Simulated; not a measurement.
# Charge state 0 of Si_F in MgF2 (P4_2/mnm), part 2 of 2

Aim: the structure, spin and electronic states of Si_F in MgF2 (P4_2/mnm) with charge 0. The model is a cell of 72 host atoms with 1 F taken out and 1 Si put in.

Plane-wave PAW DFT, PBEsol; relaxation and single points of a defect supercell.

So far: The starting structure; Relaxation, PBEsol.

## Step 3: Single point on the relaxed structure

Level of this step: plane-wave PAW DFT, PBEsol; single point of a neutral defect supercell on the structure relaxed with PBEsol; PAW set soft_1.

Defect states can disperse in a cell of this size, so the energy is taken again at a 2×2×2 shifted mesh, on the relaxed structure. This run also reports how far each state near the gap is spread, and the spin density at the nuclei.

The sampling is now a 2×2×2 shifted mesh.

q0_M3.point/input.yaml reads:

```yaml
crystal:
  checkpoint: "../q0_M3.relax.run"
  host: checkpoint
basis:
  ecutwfc: 420
  xc_grid: 2
hamiltonian:
  xc: pbesol
  pseudopotentials: { kind: paw, paw: { folder: soft_1 }, xc_functional: pbe }
kpoints:
  mp_grid: { grid: [2, 2, 2], shift: [0.5, 0.5, 0.5] }
magnetization:
  spin_polarized: true
  initial_magnetization: 3
  spin_locking: { lock_magnetization: hard }
scf:
  occupations: { method: fermi_dirac, width: 0.01 }
  max_iter: 100
output:
  forces: true
  eigenvalues: true
  charged_corrections:
    epsilon: [2.03, 2.03, 2.06]
    static_epsilon: [5.73, 5.73, 4.84]
    defect_position: [0.401731, 0.598269, 0.5]
  eigenstates: { localisation: true }
  populations: true
  efg: {}
checkpoint:
  read: "../q0_M3.relax.run"
  write: "../q0_M3.point.run"
  compress: false
  write_wavefunctions: false
  write_every: 100000
```

The run is started by

```bash
$ dft run input.yaml --threads 4 --pin off --max-ram 15073MiB --backend cpu --events-out ev --progress --plain --runs-dir out
```

Numbers of over 12 decimals in the logs are rounded to 6 here.

Output:

```text
[...]
crystal.checkpoint: the structure is that of <dir>, a `relax` run, at its step 9: its result, under pbesol at a charge of 0 e; 72 atoms read, 0 with a starting moment; crystal.structure_sha256 for this input is
[...]
Crystal: 72 atoms, lattice volume = 791.292 Å³
Basis set: ecut = 420 eV, 15483 PW (Γ), exchange–correlation on 128×128×128 points (8 copies of the dense FFT grid, shifted against one another)
Bands: 360, of which v1, the nominal top of the filled ones, is band 287 counted from 1 (286 counted from 0)
Symmetry: 1 space group operations
[...]
k-points: 4 of 8 (time reversal used)
[...]
Starting moments: Σ|m| = 3 μB on 72 of 72 sites; this step starts from the density that it was given
[...]
iter 1 solved again at ethr=4.62e-8 eV; its pass at ethr=3.10e-3 eV (dr2=2.65e-4 eV) is discarded
[...]
SCF iter   5: F=-84242.716351 eV  HF=-84242.716351 eV  |F-HF|=1.46e-10  |Δ(HF+E_count)|=   5.47e-9  Δρ=1.94e-7 (↑1.94e-7 ↓1.78e-7)  dr2=5.39e-10  dr2_m=9.27e-11  M=3.000 μB ∫|m|=3.029 μB  ethr=1.17e-12  ⟨swp⟩=3.2  Hψ=6300  notcnv=0
SCF 1 converged in 5 iterations: F = -84242.716351 eV  dr2 = 5.39e-10
[...]
SCF converged after 5 iterations
Magnetization: 3.0000 μB (288.0000 up, 285.0000 down)
Absolute magnetization: 3.0225 μB (∫|ρ↑−ρ↓|, with the PAW one-centre terms)
[...]
Per-site moments (μB) at R_I (Å): [(0.000168647, 0.817157), (2.9968945323430803e-5, 0.811691), (0.000347907, 0.823735), [... 69 left out ...]
Free energy (F): -84242.716351 eV
[...]
Internal energy: -84242.716351 eV  (E = F + TS)
E sigma→0 (E₀):  -84242.716351 eV
Fermi energy:    7.480012 (↑ 8.450433, ↓ 5.637760) eV
[...]
--- Forces (eV/Å), atoms counted from 1 ---
  atom   1  Mg     0.00016000    -0.00225427    -0.00191747
  atom   2  Mg    -0.00023049     0.00173229    -0.00001777
  [... 6 atoms left out ...]
  atom   9  F     -0.00081475     0.00020675     0.00032781
  [... 5 atoms left out ...]
  atom  15  F     -0.00013383     0.00080260    -0.00082146
  [... 9 atoms left out ...]
  atom  25  Mg     0.00189457     0.00008754    -0.00049582
  [... 2 atoms left out ...]
  atom  28  Si     0.00160817    -0.00143867    -0.00136757
  atom  29  F     -0.00121130    -0.00082525     0.00000765
  [... 5 atoms left out ...]
  atom  35  F     -0.00037846    -0.00060160    -0.00009140
  [... 12 atoms left out ...]
  atom  48  F     -0.00094298     0.00298838     0.00015057
  [... 13 atoms left out ...]
  atom  62  Mg    -0.00132981    -0.00092426     0.00054396
  [... 5 atoms left out ...]
  atom  68  Mg     0.00002331    -0.00097941     0.00012311
  [... 2 atoms left out ...]
  atom  71  F      0.00130524    -0.00046438    -0.00099645
  [... 1 atom left out ...]
  max |Σ_I F_I| component: 1.00e-5 eV/Å
--- PAW observables at the nuclei: V_zz in 10²¹ V/m², potentials from the cell's mean, atoms counted from 1 ---
  [... 16 lines on atoms farther from the defect left out ...]
  atom   9  F  V_zz =    -5.011061   η = 0.3399   by run symmetry: allowed
            electrostatic potential = -735.665688 V   contact ρ = 3114.812714 e/Å³   contact ρ_s (e/Å³): all electrons +0.171490, valence +0.191693
  [... 10 lines on atoms farther from the defect left out ...]
  atom  15  F  V_zz =    -5.010160   η = 0.3393   by run symmetry: allowed
[...]
atom  25  Mg V_zz =    -1.622842   η = 0.7406   by run symmetry: allowed
[...]
atom  28  Si V_zz =    +0.726720   η = 0.7942   by run symmetry: allowed
[...]
atom  29  F  V_zz =    -4.922571   η = 0.2288   by run symmetry: allowed
[...]
atom  35  F  V_zz =    -4.922453   η = 0.2291   by run symmetry: allowed
[...]
atom  48  F  V_zz =    -5.212783   η = 0.0325   by run symmetry: allowed
[...]
atom  62  Mg V_zz =    -0.792651   η = 0.9327   by run symmetry: allowed
[...]
atom  68  Mg V_zz =    -0.792490   η = 0.9336   by run symmetry: allowed
[...]
atom  71  F  V_zz =    -4.602160   η = 0.4195   by run symmetry: allowed
[...]
--- Band table (eV; the first three rows and the last of 8) ---
[...]
[... further k-points left out ...]
--- Löwdin populations: 72 sites ---
  site symbol       q [e]    m [muB]
     0     Mg      8.3449     0.0005
     1     Mg      8.3440     0.0002
  [... 6 atoms left out ...]
     8      F      7.7745     0.0065
  [... 5 atoms left out ...]
    14      F      7.7745     0.0065
  [... 9 atoms left out ...]
    24     Mg      8.3843     0.0309
  [... 2 atoms left out ...]
    27     Si      4.7773     2.4457
    28      F      7.7716     0.0118
  [... 5 atoms left out ...]
    34      F      7.7716     0.0118
  [... 12 atoms left out ...]
    47      F      7.7682     0.0235
  [... 13 atoms left out ...]
    61     Mg      8.3838     0.0344
  [... 5 atoms left out ...]
    67     Mg      8.3838     0.0344
  [... 2 atoms left out ...]
    70      F      7.7469     0.0472
  [... 1 atom left out ...]
  spilling = 0.004396 (of n_electrons = 573.000000)
```

It took 3 min on 4 threads of Intel Xeon Platinum 8259CL at 2.50GHz (Skylake/Cascade Lake), shared host; peak memory 5.4 GiB; 11 min of CPU time.

Under PBEsol at a 2×2×2 shifted mesh the largest force component on this structure is 0.00 eV/Å.

States next to the filling edge at the first k-point, on the run's own zero (eigenstates.tsv). The participation number counts the atoms that a state is spread over, of 72; bands count from 0.

```csv
spin,band,energy (eV),occupation,participation,largest share on,share
down,279,2.004,1.00,27.1,F63,0.10
down,280,2.027,1.00,30.2,F58,0.09
down,281,2.054,1.00,29.4,F36,0.08
down,282,2.109,1.00,26.3,F70,0.08
down,283,2.239,1.00,35.5,F23,0.06
down,284,3.174,1.00,4.5,Si28,0.44
down,285,8.107,0.00,4.1,Si28,0.46
down,286,8.395,0.00,3.8,Si28,0.50
down,287,8.516,0.00,3.6,Si28,0.51
down,288,10.131,0.00,65.4,Si28,0.04
down,289,11.276,0.00,54.3,F45,0.03
up,282,2.091,1.00,25.4,F70,0.08
up,283,2.192,1.00,36.6,F24,0.06
up,284,2.353,1.00,13.5,Si28,0.15
up,285,6.515,1.00,3.7,Si28,0.49
up,286,6.780,1.00,3.1,Si28,0.55
up,287,6.859,1.00,3.1,Si28,0.55
up,288,10.053,0.00,69.1,Si28,0.02
up,289,11.198,0.00,54.8,F60,0.03
up,290,11.243,0.00,57.9,F57,0.03
up,291,11.342,0.00,59.9,F6,0.03
up,292,12.017,0.00,48.2,Si28,0.06
```

Under PBEsol at the first k-point of a 2×2×2 shifted mesh, the highest filled state is spin up, spread over 3 of 72 atoms, and the lowest empty one, 1.25 eV above it, is spin down, spread over 4 of 72 atoms.

Löwdin populations of the atoms near the centre, and their excess over far atoms of the same element, which can also hold differences between inequivalent host sites (the log counts sites from 0):

```csv
atom,distance from the centre (Å),electrons,excess
Si28,0.86,4.777,-
Mg68,2.24,8.384,0.039
Mg62,2.24,8.384,0.039
Mg25,2.39,8.384,0.040
F48,2.66,7.768,-0.008
F15,2.86,7.775,-0.002
F9,2.86,7.775,-0.002
F35,2.91,7.772,-0.004
```

The largest moments in the atoms' spheres: Si28 0.89, F66 0.05, F71 0.05, F65 0.05, F33 0.05, F27 0.05 μB.

Contact couplings A = (2/3) μ0 ge μB gN μN ρs / (2S h), for each element's most abundant magnetic isotope:

| atom | isotope | distance from the centre (Å) | contact spin density (e/Å³) | A (MHz) |
| --- | --- | --- | --- | --- |
| F66 | 19F | 3.54 | 0.931 | 193.4 |
| F71 | 19F | 3.05 | 0.855 | 177.7 |
| F65 | 19F | 3.05 | 0.853 | 177.2 |
| F33 | 19F | 3.09 | 0.749 | 155.7 |
| F27 | 19F | 3.09 | 0.748 | 155.5 |
| F48 | 19F | 2.66 | 0.523 | 108.7 |
| F22 | 19F | 3.07 | 0.358 | 74.5 |
| F34 | 19F | 3.06 | 0.358 | 74.4 |
| F29 | 19F | 2.92 | 0.252 | 52.3 |
| F35 | 19F | 2.91 | 0.252 | 52.3 |

From the caveats of place-levels on the PBEsol run of this state at a 2×2×2 shifted mesh, each cut to its opening words:

- charge 0 (3 μB): its displacements don't fall off away from the defect: farther atoms stand 0.058 Å off the host's places
- charge 0 (3 μB): flagged: stability check not made

## Step 4: Outcome

```yaml
charge: 0
total_moment: 3.00 μB, locked in the input
energy_over_the_lowest_state_of_this_charge_uncorrected: 0.35 eV
energy_gained_in_the_first_finished_relaxation_of_this_state_as_set_up: 4.95 eV, from the randomly displaced start
largest_displacement_from_the_ideal_sites: 0.86 Å
neighbours_of_si28: Mg 2.43, Mg 2.53, Mg 2.53, F 2.68, F 2.70, F 2.70, F 2.70, F 2.70 Å
move_of_si28_off_its_site: 0.86 Å
highest_filled_state_at_the_first_k_point: spin up, spread over 3 of 72 atoms
lowest_empty_state_at_the_first_k_point: 1.25 eV above it, spin down, spread over 4 of 72 atoms
largest_contact_hyperfine_coupling: 193 MHz (19F, F66)
```

In words: At charge 0 the cell relaxes by 4.95 eV from its start (a figure that depends in part on that start) in its first finished relaxation; after the last one (PBEsol) atoms stand up to 0.86 Å from the ideal sites; at the first k-point the highest filled state is spread over 3 of 72 atoms and the lowest empty one lies 1.25 eV above it. place-levels (PBEsol) holds charge 0 at 1 μB (lowest) and 3 μB (0.35 eV over the lowest), and puts (+1/0) at 5.60 eV and (0/−1) at 6.10 eV above the valence top, with a gap of 6.89 eV. Another run of this charge, with another spin or start, lies 0.35 eV lower under PBEsol at a 2×2×2 shifted mesh, so this is not the ground state. The energy fell by 4.954 eV from the randomly displaced start; against the sites as typed, Si28 ends farthest off, by 0.86 Å, once the mean shift is taken out. Si28 ends 0.86 Å from where it was put, so the defect's name tells the start alone. Keep in mind: PBEsol makes the gap too small and tends to spread out bound carriers.

[Logs are printed without paths, hosts, clocks, repeated set-up lines and the standing remarks that a program may print on its own settings, such as how far it seeks lower states.]

[Hosts, paths, dates, database ids (printed as entryN), source tags and the programs' standing remarks are cut or masked in the printed files.]

[A defect's name tells the site on which it was built; relaxed atoms can leave that site.]

[For some hosts the program warned that the k-mesh of the response run may be too coarse for force constants and the static dielectric constant; such warnings are not shown here.]
